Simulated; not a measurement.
# LuTe (Fm-3m): Grüneisen parameters

Aim: how the phonons of LuTe (Fm-3m) shift with volume, and the thermal expansion that follows.

Program: an electronic-structure code. Level of theory: DFT PBEsol, scalar-relativistic, plane waves, PAW; PAW set soft_1. Results are calculated unless marked as measured.

Most raw output is cut from this account.

**1. Starting point**

The structure is cubic, space group Fm-3m (No. 225). The conventional cell has a = 5.950 Å, b = 5.950 Å, c = 5.950 Å, α = 90.00°, β = 90.00°, γ = 90.00°. Lu has 6 Te at 2.97 Å nearest. Nearest to Te lie 6 Lu at 2.97 Å. Farther neighbours and most contacts between anions are not listed.

**2. Response at finite wavevector**

The cell comes from relaxations at this level that are not shown. Stability and thermal properties need the whole zone. Linear response on a 4×4×4 q mesh gives force constants as far as a supercell of that size would.

input.yaml

```yaml
crystal:
  lattice:
    - [0.0, 2.9748952335, 2.9748952335]
    - [2.9748952335, 0.0, 2.9748952335]
    - [2.9748952335, 2.9748952335, 0.0]
  atoms:
    - { symbol: Lu, position: [0.0, 0.0, 0.0] }
    - { symbol: Te, position: [0.5, 0.5, 0.5] }
kpoints:
  mp_grid: { grid: [12, 12, 12] }
hamiltonian:
  xc: pbesol
  pseudopotentials: { kind: paw, paw: { folder: soft_1 }, xc_functional: pbe }
scf:
  occupations: { method: methfessel_paxton, width: 0.2 }
output:
  eigenvalues: true
phonons:
  method: dfpt
  qmesh: [4, 4, 4]
  temperatures: { t_max: 1000, t_step: 50 }
  qpath:
    path:
      - [[0.0, 0.0, 0.0], [0.5, 0.0, 0.5], [0.625, 0.25, 0.625]]
      - [[0.375, 0.375, 0.75], [0.0, 0.0, 0.0], [0.5, 0.5, 0.5], [0.5, 0.25, 0.75], [0.5, 0.0, 0.5]]
    npoints: 10
```

Started as:

```bash
> dft run input.yaml --threads 4 --pin off --max-ram 10240MiB --backend cpu --events-out ev --progress --plain --runs-dir out
```

Wall time 8.1 min (4 threads of Arm Neoverse V2, shared host); peak memory 5.7 GiB; 31 min of CPU time.

Numbers from this step:

```yaml
volume_per_atom: 26.33 Å³
gap_on_the_k_mesh: 0 eV
sum_rule_residual_before_enforcement: 1.05e-4 eV/Å²
lowest_frequency_on_the_path: -38.76 cm⁻¹
point_group: m-3m
highest_frequency_on_the_path_or_at_a_solved_wavevector: 157.6 cm⁻¹
highest_optical_mode_at_the_zone_centre_no_lo_to_term: 152.6 cm⁻¹
lowest_optical_zone_centre_mode: 152.6 cm⁻¹
lowest_mode_on_the_q_mesh_acoustic_modes_at_gamma_apart: -36.97 cm⁻¹
```

Frequencies (cm⁻¹) solved at each irreducible wavevector; negative means imaginary. Frequencies by wavevector, by row:

```tsv
q in reciprocal lattice units	star	mode 1	mode 2	mode 3	mode 4	mode 5	mode 6
0 0 0	1	0	0	0	152.6	152.6	152.6
0 0 0.25	8	56.5	56.5	62.2	144.2	144.2	146.3
0 0 -0.5	4	59.5	87.3	87.3	128.8	128.8	140.4
0 0.25 0.25	6	23.1	23.1	80.8	133.6	153.9	153.9
0 0.25 -0.5	24	19.3	55.8	57.3	146.1	146.3	148.7
0 0.25 -0.25	12	24.8	67.4	83	128.3	136.4	152.3
0 -0.5 -0.5	3	-37	6.3	6.3	153.7	153.7	157.6
0.25 -0.5 -0.25	6	-15.4	-15.4	70.8	131.6	154.7	154.7
```

Symmetry leaves 8 wavevectors to solve. The lowest mode among them, the acoustic zeros apart, lies at q = (0, -0.5, -0.5) and is imaginary, 37.0i cm⁻¹, so the energy falls along it.

**3. Relaxing at another volume, volume ratio 0.97**

The volume is scaled by 0.97 and held; symmetry leaves nothing to relax, so this is a single point. The modes can then be followed against volume.

input.yaml, the sections that differ from step 2:

```yaml
crystal:
  lattice:
    - [0.0, 2.944843732, 2.944843732]
    - [2.944843732, 0.0, 2.944843732]
    - [2.944843732, 2.944843732, 0.0]
  atoms:
    - { symbol: Lu, position: [0.0, 0.0, 0.0] }
    - { symbol: Te, position: [0.5, 0.5, 0.5] }
output:
  forces: true
  stress: true
  eigenvalues: true
# kpoints, hamiltonian, scf: as in step 2
# phonons: removed
```

It took 2 s on 4 threads; peak memory 0.43 GiB.

This step gave:

| Item | Value |
| --- | --- |
| pressure | 2.379 GPa |
| volume per atom | 25.54 Å³ |

The run ends at a pressure of 2.38 GPa.

**4. Phonons at the other volume, volume ratio 0.97**

The phonons are repeated at this volume on the same k and q meshes.

Changes to input.yaml since step 3:

```diff
@@ -16,4 +16,11 @@
 output:
-  forces: true
-  stress: true
   eigenvalues: true
+phonons:
+  method: dfpt
+  qmesh: [4, 4, 4]
+  temperatures: { t_max: 1000, t_step: 50 }
+  qpath:
+    path:
+      - [[0.0, 0.0, 0.0], [0.5, 0.0, 0.5], [0.625, 0.25, 0.625]]
+      - [[0.375, 0.375, 0.75], [0.0, 0.0, 0.0], [0.5, 0.5, 0.5], [0.5, 0.25, 0.75], [0.5, 0.0, 0.5]]
+    npoints: 10
```

The job ended after 8.5 min (4 threads; peak memory 5.6 GiB; 33 min of CPU time).

This step gave:

- sum-rule residual before enforcement: 1.52e-4 eV/Å²
- lowest frequency on the path: -41.06 cm⁻¹
- highest frequency on the path or at a solved wavevector: 168.3 cm⁻¹
- highest optical mode at the zone centre (no LO-TO term): 162.0 cm⁻¹
- lowest optical zone-centre mode: 162.0 cm⁻¹
- lowest mode on the q mesh (acoustic modes at Γ apart): -39.04 cm⁻¹

Frequencies (cm⁻¹) solved at each irreducible wavevector; negative means imaginary. Frequencies by wavevector, by row:

```tsv
q in reciprocal lattice units	star	mode 1	mode 2	mode 3	mode 4	mode 5	mode 6
0 0 0	1	0	0	0	162	162	162
0 0 0.25	8	60.2	60.2	66.1	152.7	152.7	154.9
0 0 -0.5	4	67.7	93.1	93.1	135.7	135.7	147.2
0 0.25 0.25	6	22.9	22.9	87.8	140.6	163.8	163.8
0 0.25 -0.5	24	24.6	59	60.8	155.1	155.3	157.8
0 0.25 -0.25	12	23.9	74.7	89	135.1	143.3	162.6
0 -0.5 -0.5	3	-39	4	4	163.8	163.8	168.3
0.25 -0.5 -0.25	6	-18.5	-18.5	77.7	138.5	165.2	165.2
```

The highest optical mode at the zone centre (no LO-TO term) is 162.0 cm⁻¹, +9.5 cm⁻¹ against the base run.

**5. Relaxing at another volume, volume ratio 1.03**

The volume is scaled by 1.03 and held; symmetry leaves nothing to relax, so this is a single point. The modes can then be followed against volume.

input.yaml, the sections that differ from step 4:

```yaml
crystal:
  lattice:
    - [0.0, 3.0043515574, 3.0043515574]
    - [3.0043515574, 0.0, 3.0043515574]
    - [3.0043515574, 3.0043515574, 0.0]
  atoms:
    - { symbol: Lu, position: [0.0, 0.0, 0.0] }
    - { symbol: Te, position: [0.5, 0.5, 0.5] }
output:
  forces: true
  stress: true
  eigenvalues: true
  write_density: true
  write_potential: true
  elf: true
  volumetric_format: npy
# kpoints, hamiltonian, scf: as in step 4
# phonons: removed
```

Run time: 2.5 s. Hardware: 4 threads; peak memory 0.45 GiB.

This step gave:

| Item | Value |
| --- | --- |
| pressure | -2.020 GPa |
| volume per atom | 27.12 Å³ |

The run ends at a pressure of -2.02 GPa.

**6. Phonons at the other volume, volume ratio 1.03**

input.yaml, the sections that differ from step 5:

```yaml
output:
  eigenvalues: true
phonons:
  method: dfpt
  qmesh: [4, 4, 4]
  temperatures: { t_max: 1000, t_step: 50 }
  qpath:
    path:
      - [[0.0, 0.0, 0.0], [0.5, 0.0, 0.5], [0.625, 0.25, 0.625]]
      - [[0.375, 0.375, 0.75], [0.0, 0.0, 0.0], [0.5, 0.5, 0.5], [0.5, 0.25, 0.75], [0.5, 0.0, 0.5]]
    npoints: 10
# crystal, kpoints, hamiltonian, scf: as in step 5
```

Run time: 8.2 min. Hardware: 4 threads; peak memory 5.8 GiB; 32 min of CPU time.

This step gave:

```yaml
sum_rule_residual_before_enforcement: 9.01e-5 eV/Å²
lowest_frequency_on_the_path: -36.63 cm⁻¹
highest_frequency_on_the_path_or_at_a_solved_wavevector: 147.3 cm⁻¹
highest_optical_mode_at_the_zone_centre_no_lo_to_term: 143.5 cm⁻¹
lowest_optical_zone_centre_mode: 143.5 cm⁻¹
lowest_mode_on_the_q_mesh_acoustic_modes_at_gamma_apart: -35.08 cm⁻¹
```

The highest optical mode at the zone centre (no LO-TO term) is 143.5 cm⁻¹, -9.1 cm⁻¹ against the base run.

**7. Grüneisen parameters**

The Grüneisen parameter of a mode is minus the logarithmic change of its frequency with volume, −d ln ω / d ln V; weighted by heat capacity it gives the expansion.

This step gave:

| Property | Result |
| --- | --- |
| bulk modulus | 73.3 GPa |

Phonon branches along the path, in cm⁻¹:

```tsv
point	branch 1	branch 2	branch 3	branch 4	branch 5	branch 6
Γ	0	0	0	153	153	153
halfway	23	23	81	134	154	154
X	-37	6	6	154	154	158
halfway	-38	28	29	152	152	157
U	-37	49	52	146	146	155
jump to K	-37	49	52	146	146	155
halfway	31	71	75	134	139	153
Γ	0	0	0	153	153	153
halfway	56	56	62	144	144	146
L	60	87	87	129	129	140
halfway	32	52	80	132	146	148
W	-16	-16	71	132	155	155
halfway	-38	26	45	145	154	156
X	-37	6	6	154	154	158
```

The same for volume x 0.97:

```tsv
point	branch 1	branch 2	branch 3	branch 4	branch 5	branch 6
Γ	0	0	0	162	162	162
X	-39	4	4	164	164	168
U	-39	53	55	155	155	166
K	-39	53	55	155	155	166
Γ	0	0	0	162	162	162
L	68	93	93	136	136	147
W	-18	-18	78	138	165	165
X	-39	4	4	164	164	168
```

The same for volume x 1.03:

```tsv
point	branch 1	branch 2	branch 3	branch 4	branch 5	branch 6
Γ	0	0	0	144	144	144
X	-35	8	8	144	144	147
U	-34	45	49	137	138	145
K	-34	45	49	137	138	145
Γ	0	0	0	144	144	144
L	51	82	82	122	122	134
W	-12	-12	64	125	145	145
X	-35	8	8	144	144	147
```

**8. Outcome**

```yaml
bulk_modulus: 73.3 GPa
```

What this shows: No expansion is given, because modes are imaginary at one volume or more. The highest optical mode at Γ goes from 162 to 143 cm⁻¹ as the cell grows, a Grüneisen parameter of 2.02. Branches are matched by rank, so values near crossings are rough. With no gap, or one that is small against the smearing, the frequencies hang on the k mesh and the smearing, most of all near Kohn anomalies. The phonon runs are without spin polarisation, although the cell has an odd electron count. Spin-orbit coupling is left out, which can matter for the heavy elements here. The PAW files were made for PBE and serve the other functionals too. A phonon run warned that its eigensolver left some bands unconverged in a pass.

[Logs are printed without paths, hosts, clocks, repeated set-up lines and the standing remarks that a program may print on its own settings, such as how far it seeks lower states.]

[Hosts, paths, dates, database ids (printed as entryN), source tags and the programs' standing remarks are cut or masked in the printed files.]
